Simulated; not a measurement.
# GdAlCu4: which magnetic order is lowest, part 2 of 2

Aim: find out whether GdAlCu4 carries moments, and which collinear order costs least.

Plane-wave spin-polarised DFT; first run at PBEsol with U = 6 eV on Gd f; each input names its own settings.

So far, largest site moment (μB): step 2 (start 1: ferro +) 7.12; step 3 (order 2, typed as antiferro q=(0,1/2,1/2) +−) 7.11.

## Step 4: Start 3: antiferro q=(0,0,1/2) +−

Level of this step: PBEsol with U = 6 eV on Gd f; plane-wave spin-polarised DFT, collinear, default PAW files, self-consistent single point.

The density is converged from the given moments; the state reached depends on that start.

The cell is doubled to 12 atoms to hold this order.

This run holds the same structure in another cell (b 10.285 → 5.143 Å, c 6.525 → 8.033 Å, α 38.0 → 90.0°, β 113.2 → 90.0°).

The input, input.yaml:

```yaml
crystal:
  lattice:
    - [5.142696924, 0.0, 0.0]
    - [-2.571348462, 4.4537061801, 0.0]
    - [0.0, 0.0, 8.0334863]
  atoms:
    - { symbol: Gd, position: [0.33333333, 0.66666667, 0.0], spin: 7.0 }
    - { symbol: Gd, position: [0.33333333, 0.66666667, 0.5], spin: -7.0 }
    - { symbol: Al, position: [0.0, 0.0, 0.0] }
    - { symbol: Al, position: [0.0, 0.0, 0.5] }
    - { symbol: Cu, position: [0.66666667, 0.33333333, 0.0] }
    - { symbol: Cu, position: [0.66666667, 0.33333333, 0.5] }
    - { symbol: Cu, position: [0.83230675, 0.16769325, 0.25] }
    - { symbol: Cu, position: [0.83230675, 0.16769325, 0.75] }
    - { symbol: Cu, position: [0.83230675, 0.66461351, 0.25] }
    - { symbol: Cu, position: [0.83230675, 0.66461351, 0.75] }
    - { symbol: Cu, position: [0.33538649, 0.16769325, 0.25] }
    - { symbol: Cu, position: [0.33538649, 0.16769325, 0.75] }
magnetization:
  spin_polarized: true
kpoints:
  mp_grid: { grid: [8, 8, 4] }
hamiltonian:
  xc: pbesol
  hubbard:
    sites: [{ species: Gd, l: f, u_eff: 6.0 }]
    projectors: ortho-atomic
scf:
  occupations: { method: fermi_dirac, width: 0.15 }
  lower_state_search: "off"
checkpoint:
  write: ground.run
  compress: false
  write_wavefunctions: false
  write_every: 100000
```

Started as:

```sh
> dft run input.yaml --threads 4 --pin off --max-ram 8192MiB --backend cpu --events-out ev --progress --plain --runs-dir out
```

Numbers of over 12 decimals in the logs are rounded to 6 here.

Output:

```text
[...]
Crystal: 12 atoms, lattice volume = 183.999 Å³
Basis set: ecut = 420 eV, 3573 PW (Γ)
Bands: 125, of which v1, the nominal top of the filled ones, is band 97 counted from 1 (96 counted from 0)
Symmetry: 12 space group operations
[...]
k-points: 30 of 256 (time reversal used)
[...]
Starting moments: Σ|m| = 14 μB on 2 of 12 sites
[...]
k-point 1 ↑: bands = [... 93 lower, 13.1694, 13.2128, 13.7160, 13.7160, 14.1033, 14.1033, 14.9430, 14.9430, ... 26 higher]
  k-point 2 ↑: bands = [... 93 lower, 13.3846, 13.3846, 13.5629, 13.5629, 14.3630, 14.3630, 14.5686, 14.5686, ... 26 higher]
  k-point 29 ↓: bands = [... 93 lower, 13.5022, 13.5558, 13.9240, 13.9405, 14.8033, 15.0116, 15.1009, 15.4855, ... 26 higher]
Occupation matrices written to <dir>
[key lines of the parts left out:]
SCF converged after 19 iterations (17 of them on 125 bands)
Magnetization: 0.0000 μB (97.0000 up, 97.0000 down)
Free energy (F): -72217.914722 eV
Fermi energy:    14.353360 eV
```

Run time: 67 s. Hardware: 4 threads of Arm Neoverse V1, shared host; peak memory 1.4 GiB.

Site moment by atom:

```csv
atom,site moment (μB)
Gd1,7.09
Gd2,-7.09
Al3,0.00
Al4,0.00
Cu5,-0.01
Cu6,0.01
Cu7,0.00
Cu8,0.00
Cu9,0.00
Cu10,0.00
Cu11,0.00
Cu12,0.00
```

The run ends antiferromagnetic, with moments up to 7.09 μB, 2.20 meV an atom above the first run in free energy.

## Step 5: Run 4 (antiferro q=(0,1/2,0) +−)

A self-consistent run from these starting moments shows which magnetic state they lead to.

This order needs a doubled cell of 12 atoms.

This run holds the same structure in another cell (b 5.143 → 10.285 Å, c 8.033 → 4.017 Å).

input.yaml, the sections that differ from step 4:

```yaml
crystal:
  lattice:
    - [5.142696924, 0.0, 0.0]
    - [-5.142696924, 8.9074123602, 0.0]
    - [0.0, 0.0, 4.01674315]
  atoms:
    - { symbol: Gd, position: [0.33333333, 0.333333335, 0.0], spin: 7.0 }
    - { symbol: Gd, position: [0.33333333, 0.833333335, 0.0], spin: -7.0 }
    - { symbol: Al, position: [0.0, 0.0, 0.0] }
    - { symbol: Al, position: [0.0, 0.5, 0.0] }
    - { symbol: Cu, position: [0.66666667, 0.166666665, 0.0] }
    - { symbol: Cu, position: [0.66666667, 0.666666665, 0.0] }
    - { symbol: Cu, position: [0.83230675, 0.083846625, 0.5] }
    - { symbol: Cu, position: [0.83230675, 0.583846625, 0.5] }
    - { symbol: Cu, position: [0.83230675, 0.332306755, 0.5] }
    - { symbol: Cu, position: [0.83230675, 0.832306755, 0.5] }
    - { symbol: Cu, position: [0.33538649, 0.083846625, 0.5] }
    - { symbol: Cu, position: [0.33538649, 0.583846625, 0.5] }
kpoints:
  mp_grid: { grid: [8, 4, 8] }
# magnetization, hamiltonian, scf, checkpoint: as in step 4
```

Output:

```text
[...]
Crystal: 12 atoms, lattice volume = 183.999 Å³
Basis set: ecut = 420 eV, 3589 PW (Γ)
Bands: 125, of which v1, the nominal top of the filled ones, is band 97 counted from 1 (96 counted from 0)
Symmetry: 4 space group operations
[...]
k-points: 65 of 256 (time reversal used)
[...]
Starting moments: Σ|m| = 14 μB on 2 of 12 sites
[...]
k-point 1 ↑: bands = [... 93 lower, 13.6842, 13.7053, 13.7410, 14.1705, 14.9332, 14.9403, 14.9694, 15.6407, ... 26 higher]
  k-point 2 ↑: bands = [... 93 lower, 13.4588, 13.4646, 13.7533, 13.7615, 14.1057, 14.4691, 14.4745, 15.8199, ... 26 higher]
  k-point 64 ↓: bands = [... 93 lower, 12.7399, 12.7442, 13.4035, 13.5316, 13.8478, 13.9547, 15.6846, 15.8107, ... 26 higher]
Occupation matrices written to <dir>
[key lines of the parts left out:]
SCF converged after 20 iterations (18 of them on 125 bands)
Magnetization: 0.0000 μB (97.0000 up, 97.0000 down)
Free energy (F): -72217.931128 eV
Fermi energy:    14.351928 eV
```

Run time: 2.6 min. Hardware: 4 threads; peak memory 2.3 GiB.

The run ends antiferromagnetic, with moments up to 7.11 μB, 0.835 meV an atom above the first run in free energy.

## Step 6: Energies of the orders

Lowest of the starts tried; no proof of the ground state. Ranking, by row:

```csv
typed order,final state,order kept,energy over the lowest (meV an atom),energy (meV a magnetic atom),largest moment (μB),net moment (μB a cell),atoms
ferro +,ferromagnetic,yes,0,0,7.124,7.483,6
"antiferro q=(0,1/2,0) +-",antiferromagnetic,yes,0.835,5.011,7.109,0,12
"antiferro q=(0,1/2,1/2) +-",antiferromagnetic,yes,0.887,5.325,7.109,0,12
"antiferro q=(0,0,1/2) +-",antiferromagnetic,yes,2.202,13.21,7.085,0,12
```

## Step 7: Do the couplings give these energies?

Couplings from a run on the lowest state (constrained moments), the nearest shells, then any above a tenth of the largest J:

```csv
pair,distance (Å),mean J (meV),range within the shell (meV)
Gd–Gd,4.02,0.978,0
Gd–Gd,5.14,-0.148,0
Gd–Gd,6.53,0.480,0
Gd–Gd,8.03,0.0494,0
Gd–Gd,8.91,-0.0223,0
Gd–Gd,9.54,-0.0114,0
Gd–Gd,9.77,-0.0606,0
Gd–Gd,10.29,0.0183,0
```

With E = −Σ J e·e over ordered pairs, summed pair by pair out to 11.04 Å, the orders cost (meV a magnetic atom):

```csv
typed order,self-consistent,from the couplings
ferro +,0.0,0.0
"antiferro q=(0,1/2,0) +-",5.0,5.2
"antiferro q=(0,1/2,1/2) +-",5.3,5.6
"antiferro q=(0,0,1/2) +-",13.2,13.9
```

## Step 8: What came out

| Item | Value |
| --- | --- |
| lowest state found | ferromagnetic (typed ferro +) |
| largest site moment in that state | 7.12 μB |
| net moment a cell in that state | 7.48 μB |
| next state | antiferromagnetic, 5.01 meV a magnetic atom higher |

Of the runs that finished, the ferromagnetic state from the start «ferro +» lies lowest, with moments up to 7.12 μB, 5.0 meV a magnetic atom below the next, an antiferromagnetic state. The moments on Gd change by no more than 1 % between the orders, so they keep their size. The couplings rank the orders as the self-consistent runs do; the largest miss is 0.643 meV, on an order at 13.2 meV. These are free energies at a smearing of 0.15 eV; extrapolated to zero width the step to the next state is 7.95 meV a magnetic atom.

Caveats: Only free energies at a smearing of 0.15 eV are compared; with states at the Fermi level the differences shift at zero width. Only 4 distinct end states were reached, which is no proof of the ground state: further patterns and wavevectors are not in the ranking. The cell is a computed entry of a database, at its computed volume; whether it is the phase that this substance takes at low temperature was not checked, so the results belong to this structure alone. The program's own search for lower states was off in the run that this rests on. The 4f shell is half filled, so it carries no orbital moment to first order.

[Logs and program files are shortened in this print: banners, set-up blocks, solver, clock and traceback lines can be left out without a mark of their own.]

[Logs are printed without paths, hosts, clocks, repeated set-up lines and the standing remarks that a program may print on its own settings, such as how far it seeks lower states.]

[Hosts, paths, dates, database ids (printed as entryN), source tags and the programs' standing remarks are cut or masked in the printed files.]

[Where a cell is said to come from a database of computed structures, the database is the Materials Project.]
